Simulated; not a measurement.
# Charge state −1 of F_O in SiO2 (P3_121), part 2 of 3

How does the lattice of SiO2 (P3_121) respond to F_O at charge −1, and which states lie at the filling edge? The model is a cell of 72 host atoms with 1 O taken out and 1 F put in.

Plane-wave PAW DFT, r2SCAN, HSE06 and PBE0 form with 0.4 exact exchange; relaxation and single points of a defect supercell at fixed charge in a uniform background.

So far. Step 2 (Relaxation, r2SCAN): Among the atoms that came to bonding distance: Si30–Si10 2.43 Å (from 3.06).

## (3) Geometry, HSE06

Level of this step: plane-wave PAW DFT, HSE06; relaxation of all atoms of a supercell at fixed charge in a uniform background; PAW set soft_1.

A change of functional changes the forces, most of all where a carrier localises, so the structure is relaxed again under HSE06.

The sampling is now the zone centre alone.

qm1.hrelax/input.yaml reads:

```yaml
crystal:
  checkpoint: "../qm1.relax.run"
  host: checkpoint
total_charge: -1
basis:
  ecutwfc: 420
  xc_grid: 2
hamiltonian:
  xc: hse06
  pseudopotentials: { kind: paw, paw: { folder: soft_1 } }
kpoints:
  mp_grid: { grid: [1, 1, 1] }
scf:
  occupations: { method: fixed }
  max_iter: 100
output:
  forces: true
  charged_corrections:
    epsilon: [2.49, 2.49, 2.52]
    static_epsilon: [4.64, 4.64, 4.86]
    defect_position: [0.293394, 0.427912, 0.558959]
relax:
  f_tol: 0.03
  max_steps: 40
  escape_saddle: false
checkpoint:
  write: "../qm1.hrelax.run"
  compress: false
  write_wavefunctions: true
  write_every: 100000
```

Started as:

```sh
> dft run input.yaml --threads 8 --pin off --max-ram 18841MiB --backend cpu --events-out ev --progress --plain --runs-dir out
```

Numbers of over 12 decimals in the logs are rounded to 6 here.

Log:

```text
[...]
crystal.checkpoint: the structure is that of <dir>, a `relax` run, at its step 23: its result, under r2scan at a charge of -1 e; 72 atoms read, 0 with a starting moment; this deck's functional is hse06; no density is read with it (checkpoint.read); [...]
exact exchange: scf.exx.singularity resolves to wigner_seitz, which cuts the screened interaction at the faces of the exchange supercell's Wigner-Seitz cell, so that each pair interacts once, at the shortest of its separations (the periodic images that this [...]
[...]
davidson cushion auto → on  (no smearing: the cushion is to keep the highest requested band from converging to the state above it; pin scf.eigensolver.cushion to override)
Crystal: 72 atoms, lattice volume = 908.797 Å³
Basis set: ecut = 420 eV, 17845 PW (Γ), exchange–correlation on 144×144×150 points (8 copies of the dense FFT grid, shifted against one another)
Bands: 265, of which v1, the nominal top of the filled ones, is band 193 counted from 1 (192 counted from 0)
Symmetry: 1 space group operations
[...]
k-points: 1
[...]
SCF iter   1: F=—  HF=-42848.042729 eV  |F-HF|=—  |Δ(HF+E_count)|=         —  Δρ=1.33e-1  dr2=1.45e2  ethr=1.00e-1  ⟨swp⟩=5.0  Hψ=970  notcnv=0
[...]
SCF iter  11: F=-42809.684348 eV  HF=-42809.684348 eV  |F-HF|=1.96e-8  |Δ(HF+E_count)|=   3.96e-8  Δρ=2.93e-6  dr2=5.17e-8  ethr=1.17e-10  ⟨swp⟩=4.0  Hψ=771  notcnv=0
SCF 1 converged in 11 iterations: F = -42809.684348 eV  dr2 = 5.17e-8
[...]
Exchange kernel: α = 0.2500, screened, ω = 0.2079 Å⁻¹, Wigner–Seitz truncation, v(0) = 892.1128 eV·Å³, q-mesh 1×1×1, nearest image of the exchange supercell L = 9.84 Å, pair-density grid 45×45×54, without the augmentation charges, whose exchange is taken in [...]
Frozen-core exchange: fock
[...]
SCF iter   6: F=-42818.057843 eV  HF=-42818.057865 eV  |F-HF|=2.20e-5  |Δ(HF+E_count)|=   8.61e-5  Δρ=6.17e-5  dr2=3.26e-5  ethr=3.02e-8  ⟨swp⟩=4.0  Hψ=911  notcnv=0
SCF 2 stopped early in 6 iterations: F = -42818.057843 eV  dr2 = 3.26e-5
  Residual-converged pass: ⟨swp⟩=4.0  Hψ=779  notcnv=0  max |occ|·‖R‖ = 5.5e-6 eV (tolerance 6.7e-6 eV)  dr2=3.30e-5  dr2_onsite=1.17e-6  max |Δocc| = 0.0e0
hybrid outer 1: dexx = +1.353e-1 eV, tail = 1.92e-4 eV
SCF iter   1: F=—  HF=-42818.057101 eV  |F-HF|=—  |Δ(HF+E_count)|=         —  Δρ=2.67e-5  dr2=3.52e-6  ethr=2.48e-7  ⟨swp⟩=7.0  Hψ=669  notcnv=0
[...]
SCF iter   4: F=-42818.057105 eV  HF=-42818.057105 eV  |F-HF|=7.39e-9  |Δ(HF+E_count)|=   2.41e-7  Δρ=1.66e-6  dr2=1.30e-8  ethr=1.03e-10  ⟨swp⟩=4.0  Hψ=824  notcnv=0
SCF 3 converged in 4 iterations: F = -42818.057105 eV  dr2 = 1.30e-8
[...]
hybrid outer 2: dexx = +3.095e-6 eV, tail = 5.45e-8 eV, Δε = 3.90e-3 eV (about 7.07e-5 eV left of the loop's levels), ΔF = 1.86e-3 eV/Å (tail 3.51e-4)
relax step   1: F+E_penalty+E_count = -42818.05710526 eV  Δ(F+E_penalty+E_count) = +0.000e0 eV  max|allowed force component| = 1.627e-1 eV/Å  Δτ_max = 0.0000 Å  (21 SCF iters, accepted)
[...]
relax step   2: F+E_penalty+E_count = -42818.06484958 eV  Δ(F+E_penalty+E_count) = -7.744e-3 eV  max|allowed force component| = 9.283e-2 eV/Å  Δτ_max = 0.0090 Å  (10 SCF iters, dr2 threshold 1.66e-6 eV, accepted)
relax step   3: F+E_penalty+E_count = -42818.07209448 eV  Δ(F+E_penalty+E_count) = -7.245e-3 eV  max|allowed force component| = 2.268e-1 eV/Å  Δτ_max = 0.0180 Å  (11 SCF iters, accepted)
relax step   4: F+E_penalty+E_count = -42818.07342959 eV  Δ(F+E_penalty+E_count) = -1.335e-3 eV  max|allowed force component| = 2.258e-1 eV/Å  Δτ_max = 0.0151 Å  (8 SCF iters, dr2 threshold 1.67e-5 eV, accepted)
relax step   5: F+E_penalty+E_count = -42818.07324189 eV  Δ(F+E_penalty+E_count) = +1.877e-4 eV  max|allowed force component| = 1.738e-1 eV/Å  Δτ_max = 0.0366 Å  (10 SCF iters, dr2 threshold 5.05e-5 eV, rejected (line search))
relax step   6: F+E_penalty+E_count = -42818.07342988 eV  Δ(F+E_penalty+E_count) = -2.861e-7 eV  max|allowed force component| = 2.263e-1 eV/Å  Δτ_max = 0.0000 Å  (5 SCF iters, accepted)
relax step   7: F+E_penalty+E_count = -42818.07304379 eV  Δ(F+E_penalty+E_count) = +3.861e-4 eV  max|allowed force component| = 1.773e-1 eV/Å  Δτ_max = 0.0321 Å  (10 SCF iters, dr2 threshold 5.08e-5 eV, rejected (line search))
relax step   8: F+E_penalty+E_count = -42818.07894651 eV  Δ(F+E_penalty+E_count) = -5.517e-3 eV  max|allowed force component| = 3.564e-2 eV/Å  Δτ_max = 0.0151 Å  (11 SCF iters, accepted)
relax step   9: F+E_penalty+E_count = -42818.08051578 eV  Δ(F+E_penalty+E_count) = -1.569e-3 eV  max|allowed force component| = 1.043e-1 eV/Å  Δτ_max = 0.0290 Å  (14 SCF iters, accepted)
relax step  10: F+E_penalty+E_count = -42818.07958694 eV  Δ(F+E_penalty+E_count) = +9.288e-4 eV  max|allowed force component| = 1.679e-1 eV/Å  Δτ_max = 0.0295 Å  (14 SCF iters, rejected (line search))
relax step  11: F+E_penalty+E_count = -42818.08125116 eV  Δ(F+E_penalty+E_count) = -7.354e-4 eV  max|allowed force component| = 3.732e-2 eV/Å  Δτ_max = 0.0097 Å  (12 SCF iters, accepted)
[...]
relax step  12: F+E_penalty+E_count = -42818.08157002 eV  Δ(F+E_penalty+E_count) = -3.189e-4 eV  max|allowed force component| = 2.146e-2 eV/Å  Δτ_max = 0.0099 Å  (11 SCF iters, accepted)
hybrid SCF converged: 2 outer / 11 inner (+0 warm-up), last move |dexx| = 6.85e-7 eV, tail = 1.16e-8 eV
Stability not checked: this state was not tested for a lower state beside it, because the functional holds exact exchange (a hybrid, or Hartree-Fock), whose exchange loop this test does not read (fock_operator; see scf.lower_state_search)
Free energy (F): -42818.081570 eV
[...]
Internal energy: -42818.081570 eV  (E = F + TS)
E sigma→0 (E₀):  -42818.081570 eV
Fermi energy:    3.261028 eV
[...]
--- Forces (eV/Å), atoms counted from 1 ---
  atom   1  Si     0.00160075    -0.00062076     0.00527293
  atom   2  Si    -0.01530993     0.00737460    -0.01062570
  [... 1 atom left out ...]
  atom   4  O      0.00736011     0.00349643     0.00742687
  [... 4 atoms left out ...]
  atom   9  O     -0.00126308    -0.00450114     0.00007413
  atom  10  Si     0.01057956    -0.00634579    -0.01853394
  [... 3 atoms left out ...]
  atom  14  F     -0.01203742    -0.00572666     0.00952316
  atom  15  O      0.01485967     0.00839202    -0.02037290
  atom  16  O     -0.00122057     0.00803699     0.00801033
  [... 11 atoms left out ...]
  atom  28  Si     0.00095362     0.00734966    -0.01269335
  [... 1 atom left out ...]
  atom  30  Si    -0.01254990     0.00650129     0.02146706
  [... 3 atoms left out ...]
  atom  34  O      0.00825466    -0.01172325     0.00524414
  atom  35  O     -0.00474773    -0.01347118    -0.01224079
  [... 37 atoms left out ...]
  max |Σ_I F_I| component: 2.15e-4 eV/Å
[...]
--- Band table (eV) ---
[...]
guard bands above this table: 25 of the run's 265 bands. The solve was not asked for them (output.publish_guard_bands: true or output.eigenvalues: true publishes all)
--- Relaxed structure (12 steps of the walk, 9 accepted, 0 SCFs on fresh bases) ---
  F+E_penalty+E_count = -42818.08157002 eV   max|allowed force component| = 2.146e-2 eV/Å
  atoms:
    - { symbol: Si, position: [0.251702, 0.252959, 0.001670] }
    - { symbol: Si, position: [0.016639, 0.244401, 0.342526] }
    [... 1 atom left out ...]
    - { symbol: O, position: [0.140588, 0.210054, 0.408351] }
    [... 4 atoms left out ...]
    - { symbol: O, position: [0.433844, 0.279160, 0.459233] }
    - { symbol: Si, position: [0.284011, 0.300361, 0.511510] }
    [... 3 atoms left out ...]
    - { symbol: F, position: [0.367219, 0.477772, 0.438687] }
    - { symbol: O, position: [0.069032, 0.354167, 0.729144] }
    - { symbol: O, position: [0.221244, 0.142660, 0.609066] }
    [... 11 atoms left out ...]
    - { symbol: Si, position: [0.258989, 0.744042, 0.504126] }
    [... 1 atom left out ...]
    - { symbol: Si, position: [0.236343, 0.459369, 0.656984] }
    [... 3 atoms left out ...]
    - { symbol: O, position: [0.213441, 0.599927, 0.595752] }
    - { symbol: O, position: [0.367734, 0.551032, 0.767301] }
    [... 37 atoms left out ...]
```

Run time: 9 min. Hardware: 8 threads of Arm Neoverse V1, shared host; peak memory 2.2 GiB; 68 min of CPU time.

The steps of the relaxation:

```csv
step,energy less that of the first step (eV),largest force component (eV/Å)
1,0.0000,0.1627
2,-0.0077,0.0928
3,-0.0150,0.2268
4,-0.0163,0.2258
5,-0.0161,0.1738
6,-0.0163,0.2263
7,-0.0159,0.1773
8,-0.0218,0.0356
9,-0.0234,0.1043
10,-0.0225,0.1679
11,-0.0241,0.0373
12,-0.0245,0.0215
```

Relaxation steps 5, 7, 10 were tried and not accepted.

The atoms that moved most (Å):

```csv
atom,dx,dy,dz,length
O5,0.026,-0.012,0.031,0.042
O33,0.000,0.027,0.022,0.035
O7,0.015,-0.021,-0.019,0.032
O23,0.018,-0.021,0.014,0.032
O35,0.017,0.009,-0.025,0.031
O25,0.012,-0.023,-0.017,0.031
O71,0.013,0.019,-0.018,0.029
O58,-0.021,0.001,0.017,0.028
```

The largest force component ends at 0.0215 eV/Å, within the tolerance of 0.03 eV/Å. The energy fell by 0.02 eV.

Neighbours of F14 at the end:

```csv
atom,distance (Å)
Si10,1.706
O9,2.363
O4,2.480
O26,2.519
Si56,2.616
Si30,2.655
O58,2.678
O27,2.854
O34,2.907
```

## (4) Single point

This run also reports how far each state near the gap is spread.

qm1.hyb/input.yaml reads:

```yaml
crystal:
  checkpoint: "../qm1.hrelax.run"
  host: checkpoint
total_charge: -1
basis:
  ecutwfc: 420
  xc_grid: 2
hamiltonian:
  xc: hse06
  pseudopotentials: { kind: paw, paw: { folder: soft_1 } }
kpoints:
  mp_grid: { grid: [1, 1, 1] }
scf:
  occupations: { method: fixed }
  max_iter: 100
output:
  forces: true
  charged_corrections:
    epsilon: [2.49, 2.49, 2.52]
    static_epsilon: [4.64, 4.64, 4.86]
    defect_position: [0.293394, 0.427912, 0.558959]
  eigenvalues: true
  eigenstates: { localisation: true }
  populations: true
checkpoint:
  read: "../qm1.hrelax.run"
  write: "../qm1.hyb.run"
  compress: false
  write_wavefunctions: false
  write_every: 100000
```

Log:

```text
[...]
Crystal: 72 atoms, lattice volume = 908.797 Å³
Basis set: ecut = 420 eV, 17845 PW (Γ), exchange–correlation on 144×144×150 points (8 copies of the dense FFT grid, shifted against one another)
Bands: 265, of which v1, the nominal top of the filled ones, is band 193 counted from 1 (192 counted from 0)
Symmetry: 1 space group operations
[...]
k-points: 1
[...]
Stability of the state it starts from, as read at its close in the unpolarized treatment: not read, because the functional holds exact exchange (a hybrid, or Hartree-Fock), whose exchange loop this test does not read (fock_operator)
[...]
Frozen-core exchange: fock
[...]
SCF iter   2: F=-42818.081570 eV  HF=-42818.081570 eV  |F-HF|=2.04e-10  |Δ(HF+E_count)|=  3.93e-10  Δρ=5.37e-7  dr2=9.16e-10  ethr=2.85e-12 (applied; sched 1.00e-12)  ⟨swp⟩=3.0  Hψ=596  notcnv=0
SCF 1 converged in 2 iterations: F = -42818.081570 eV  dr2 = 9.16e-10
[...]
[... 11 atoms left out ...]
  atom  28  Si     0.00097084     0.00736944    -0.01270504
  [... 1 atom left out ...]
  atom  30  Si    -0.01256111     0.00648572     0.02148039
  [... 3 atoms left out ...]
  atom  34  O      0.00817435    -0.01175286     0.00526491
  atom  35  O     -0.00477945    -0.01348270    -0.01223902
  [... 37 atoms left out ...]
  max |Σ_I F_I| component: 8.68e-5 eV/Å
[...]
F Makov-Payne    = n/a  (the rows are of the electrons' constant alone; dft place-levels tells what screens the charge)
[...]
--- Band table (eV) ---
[...]
--- Löwdin populations: 72 sites ---
  site symbol       q [e]
     0     Si      2.2092
     1     Si      2.2208
  [... 1 atom left out ...]
     3      O      6.7901
  [... 4 atoms left out ...]
     8      O      6.7943
     9     Si      2.5492
  [... 3 atoms left out ...]
    13      F      7.5379
    14      O      6.7898
    15      O      6.8018
  [... 11 atoms left out ...]
    27     Si      2.2188
  [... 1 atom left out ...]
    29     Si      2.6804
  [... 3 atoms left out ...]
    33      O      6.7867
    34      O      6.7873
  [... 37 atoms left out ...]
  spilling = 0.013807 (of n_electrons = 386.000000)
[key lines of the parts left out:]
Free energy (F): -42818.081570 eV
Fermi energy:    3.261024 eV
```

It took 40 s on 8 threads; peak memory 2.2 GiB; 4.8 min of CPU time.

From eigenstates.tsv, first k-point; energies on the run's zero. The participation number counts the atoms that a state is spread over, of 72; bands count from 0.

```csv
spin,band,energy (eV),occupation,participation,largest share on,share
both,187,1.083,2.00,25.0,O34,0.08
both,188,1.116,2.00,16.4,O34,0.16
both,189,1.204,2.00,19.5,O60,0.13
both,190,1.475,2.00,6.0,O16,0.28
both,191,1.665,2.00,4.2,O9,0.38
both,192,3.261,2.00,5.9,Si30,0.30
both,193,9.053,0.00,64.4,O23,0.02
both,194,10.131,0.00,7.9,Si30,0.24
both,195,10.856,0.00,48.1,Si10,0.05
both,196,10.936,0.00,50.6,O70,0.04
both,197,11.120,0.00,32.8,Si30,0.11
```

Under HSE06 at the zone centre alone, the highest filled state is spread over 6 of 72 atoms, and the lowest empty one, 5.79 eV above it, is spread over 64 of 72 atoms.

Löwdin populations of the atoms near the centre, and their excess over far atoms of the same element, which can also hold differences between inequivalent host sites (the log counts sites from 0):

```csv
atom,distance from the centre (Å),electrons,excess
Si30,1.31,2.680,0.472
Si10,1.32,2.549,0.340
F14,1.45,7.538,-
O34,2.23,6.787,-0.006
O35,2.49,6.787,-0.005
O4,2.51,6.790,-0.002
O16,2.59,6.802,0.009
O15,2.68,6.790,-0.003
```

(Continued in part 3 of 3.)

[Logs are printed without paths, hosts, clocks, repeated set-up lines and the standing remarks that a program may print on its own settings, such as how far it seeks lower states.]

[Hosts, paths, dates, database ids (printed as entryN), source tags and the programs' standing remarks are cut or masked in the printed files.]

[A defect's name tells the site on which it was built; relaxed atoms can leave that site.]

[For some hosts the program warned that the k-mesh of the response run may be too coarse for force constants and the static dielectric constant; such warnings are not shown here.]
